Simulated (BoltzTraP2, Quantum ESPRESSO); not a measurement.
# Carriers in BP, part 5 of 5

Aim: where do the bands of BP have their extrema, how heavy are electrons and holes, and what Seebeck coefficient follows?

Quantum ESPRESSO 7.5; DFT LDA, scalar-relativistic, plane waves, PseudoDojo norm-conserving pseudopotentials.

So far. Step 7 (Effective masses): The refined gap is 1.198 eV, 4 meV under the value on the ground-state mesh, which misses an extremum. The valence top is threefold here, which spin–orbit coupling would split. Step 8 (Boltzmann transport at constant relaxation time): The thermal density-of-states mass of electrons, 1.3 mₑ, agrees with 1.3 mₑ from the curvature and the valley count.

### Step 9. The same bands in BoltzTraP2

A public code on the same bands checks the own sums.

This step: DFT LDA, scalar-relativistic, plane waves, PseudoDojo norm-conserving pseudopotentials; rigid bands, constant relaxation time (BoltzTraP2 26.3.1).

The run is started by

```
> btp2 -vv -n 8 interpolate -m 10 -e -0.1 -E 0.1 x.save
> btp2 -vv -n 8 integrate interpolation.bt2 300:801:250
```

Numbers of over 12 decimals in the logs are rounded to 6 here.

Log:

```text
[... loader messages cut ...]
INFO    │ successfully loaded a Quantum ESPRESSO calculation
INFO    │ Fermi energy: 0.331558
INFO    │ Number of independent second-order linear response tensors: 1
INFO    │ Nvalence (before BANDANA) = 8
INFO    │ BANDANA output
INFO    │ 1 0.000574913 0.331558 True
INFO    │ 2 0.098144 0.331558 True
INFO    │ 3 0.129944 0.331558 True
INFO    │ 4 0.375583 0.524397 True
INFO    │ 5 0.388930 0.629812 True
INFO    │ Nvalence (after BANDANA chops off low and high lying bands) = 6.0
INFO    │ there are 413 irreducible k points in the input
INFO    │ 4130 irreducible k points have been requested
INFO    │ 48 unique rotations
INFO    │ 198240 total k points in the sphere
INFO    │ 4645 irreducible k points have been generated
INFO    │ the interpolation took 3.47 s
INFO    │ about to save the results to <dir>
INFO    │ saving the results took 0.285 s
INFO    │ successfully loaded a BT2 calculation
INFO    │ Fermi energy: 0.331558
INFO    │ sucessfully loaded interpolation.bt2
INFO    │ rebuilding the bands took 2.09 s
INFO    │ computing the DOS took 1.32 s
INFO    │ smoothing the DOS took 0.000877 s
INFO    │ Temperatures: [300. 550. 800.]
INFO    │ Fermi level from DFT: 0.331558
INFO    │ Refined Fermi level: 0.353524
INFO    │ Intrinsic chemical potential for each T: [0.35352352 0.35352352 0.35352352]
INFO    │ Chemical potentials: [0.02418483 0.02465973 0.02513462 ... 0.60782901 0.60830391 0.6087788 ]
INFO    │ computing the FD moments took 0.572 s
INFO    │ trace output file: interpolation.trace
INFO    │ conductivity/seebeck output file: interpolation.condtens
INFO    │ Hall coefficient output file: interpolation.halltens
INFO    │ JSON output file: interpolation.btj
```

It took 12 s on 8 threads of Arm Neoverse V1, shared host; peak memory 1.1 GiB; 15 s of CPU time.

Resolved: 1.6 or more steps of the interpolation mesh to the thermal or Fermi wavevector, and some 400 points in the thermal shell; interpolated between the rows of .condtens and .halltens to the stated doping; x, y and z agree. Transport, by row:

| T (K) | doping (cm^-3, + holes) | mu - E_VBM (eV) | S x (uV/K) | sigma/tau x (1/(Ω m s)) | kappa_e/tau x (W/(m K s)) | R_H xyz, B along z (cm³/C) | resolved by the mesh |
| --- | --- | --- | --- | --- | --- | --- | --- |
| 300 | -1.00e21 | 1.441 | -43.3 | 6.80e19 | 4.82e14 | -0.00437 | yes |
| 300 | -3.00e20 | 1.309 | -86.9 | 2.30e19 | 1.50e14 | -0.0173 | no |
| 300 | -1.00e20 | 1.244 | -151.2 | 8.21e18 | 4.92e13 | -0.053 | no |
| 300 | -3.00e19 | 1.198 | -241.4 | 2.55e18 | 1.43e13 | -0.176 | no |
| 300 | -1.00e19 | 1.165 | -332 | 8.59e17 | 4.69e12 | -0.528 | no |
| 300 | -1.00e18 | 1.104 | -528.6 | 8.64e16 | 4.65e11 | -5.28 | no |
| 300 | 1.00e18 | 0.0853 | 526.6 | 8.24e16 | 4.93e11 | 5.92 | no |
| 300 | 1.00e19 | 0.0234 | 332.8 | 8.19e17 | 4.82e12 | 0.59 | no |
| 300 | 3.00e19 | -0.0097 | 245.7 | 2.44e18 | 1.39e13 | 0.194 | yes |
| 300 | 1.00e20 | -0.0547 | 155 | 7.99e18 | 4.50e13 | 0.0556 | no |
| 300 | 3.00e20 | -0.1213 | 82.5 | 2.29e19 | 1.47e14 | 0.0171 | no |
| 300 | 1.00e21 | -0.2739 | 39 | 6.96e19 | 4.99e14 | 0.00422 | yes |
| 550 | -1.00e21 | 1.433 | -78.4 | 6.73e19 | 8.43e14 | -0.00426 | yes |
| 550 | -3.00e20 | 1.292 | -142.7 | 2.22e19 | 2.48e14 | -0.0166 | yes |
| 550 | -1.00e20 | 1.212 | -222 | 7.74e18 | 8.10e13 | -0.0515 | yes |
| 550 | -3.00e19 | 1.145 | -319.7 | 2.37e18 | 2.40e13 | -0.173 | yes |
| 550 | -1.00e19 | 1.09 | -412.5 | 7.94e17 | 7.97e12 | -0.52 | yes |
| 550 | -1.00e18 | 0.9792 | -610.1 | 7.96e16 | 7.93e11 | -5.2 | yes |
| 550 | 1.00e18 | 0.2086 | 607 | 7.84e16 | 7.46e11 | 5.44 | yes |
| 550 | 1.00e19 | 0.098 | 409.4 | 7.82e17 | 7.47e12 | 0.542 | yes |
| 550 | 3.00e19 | 0.0427 | 316.3 | 2.34e18 | 2.25e13 | 0.179 | yes |
| 550 | 1.00e20 | -0.0254 | 217.3 | 7.70e18 | 7.59e13 | 0.0524 | yes |
| 550 | 3.00e20 | -0.1085 | 134 | 2.25e19 | 2.41e14 | 0.0165 | yes |
| 550 | 1.00e21 | -0.2675 | 67.1 | 6.92e19 | 8.55e14 | 0.00458 | yes |
| 800 | -1.00e21 | 1.42 | -111 | 6.66e19 | 1.18e15 | -0.00413 | yes |
| 800 | -3.00e20 | 1.266 | -186.5 | 2.14e19 | 3.45e14 | -0.0158 | yes |
| 800 | -1.00e20 | 1.167 | -271.3 | 7.37e18 | 1.13e14 | -0.0491 | yes |
| 800 | -3.00e19 | 1.076 | -371.3 | 2.24e18 | 3.37e13 | -0.165 | yes |
| 800 | -1.00e19 | 0.9977 | -464.8 | 7.49e17 | 1.12e13 | -0.498 | yes |
| 800 | -1.00e18 | 0.8379 | -661.1 | 7.52e16 | 1.29e12 | -4.97 | yes |
| 800 | 1.00e18 | 0.347 | 651.2 | 7.56e16 | 1.21e12 | 5.15 | yes |
| 800 | 1.00e19 | 0.1871 | 454.7 | 7.54e17 | 1.04e13 | 0.516 | yes |
| 800 | 3.00e19 | 0.1087 | 360.9 | 2.26e18 | 3.13e13 | 0.171 | yes |
| 800 | 1.00e20 | 0.0163 | 259.9 | 7.46e18 | 1.06e14 | 0.0505 | yes |
| 800 | 3.00e20 | -0.0861 | 172.7 | 2.19e19 | 3.29e14 | 0.0163 | yes |
| 800 | 1.00e21 | -0.2571 | 94.3 | 6.82e19 | 1.16e15 | 0.00465 | yes |

Where its mesh resolves the carriers it lies within 2 µV/K of the own sums, in the mean over directions.

### Step 10. What came out

```
gap                                                      : 1.198 eV, indirect
valence-band maximum                                     : Γ
conduction-band minimum                                  : Γ–X at 0.82
electron masses (mₑ)                                     : 0.228, 0.228, 1.2
electron valleys                                         : 6
hole masses along [100], from the top branch down (mₑ)   : 0.345, 0.257, 0.257
hole masses along [111], from the top branch down (mₑ)   : 0.642, 0.642, 0.132
Seebeck coefficient at 300 K, n-type 1e19 cm⁻³ (x, y, z) : -333, -333, -333 µV/K
Seebeck coefficient at 300 K, p-type 1e19 cm⁻³ (x, y, z) : 335, 335, 335 µV/K
```

**Reading.** BP has an indirect gap of 1.20 eV at this level, from Γ to Γ–X at 0.82, with conductivity masses of 0.31 mₑ (from the curvature) for electrons and 0.34 mₑ (thermal average) for holes. The conduction valley is strongly anisotropic: its heaviest mass is 5.3 times its lightest. The valence top is 3-fold degenerate, so holes have several branches whose masses depend on direction. At 1e20 cm⁻³ and 300 K the power factor over τ is about equal for electrons and holes. At low doping and high temperature, carriers excited across this gap cut the Seebeck coefficient and raise the Lorenz number. BoltzTraP2 and the finer own interpolation differ by 1 µV/K in the median over 3 shared points, 2 at most. Between 1e17 and 1e18 cm⁻³ the Seebeck coefficient of holes falls by 198 µV/K, the (k/e) ln 10 = 198 µV/K a decade of a non-degenerate gas. The Lorenz number goes from 1.95 there (1.86 for one parabolic band at constant τ) to 2.37 at 1e21 cm⁻³, near the degenerate limit of 2.44, in 1e-8 V²/K². Semilocal functionals usually give gaps that are too small, and light masses that are too light along with them. Without spin–orbit coupling the valence top is threefold; the coupling would split off one band and change the heavy-hole masses.

[Launcher and loader lines and one remark on files are left out of these logs.]

[Logs are printed without paths, hosts, clocks, repeated set-up lines and the standing remarks that a program may print on its own settings, such as how far it seeks lower states.]

[Hosts, paths, dates, database ids (printed as entryN), source tags and the programs' standing remarks are cut or masked in the printed files.]
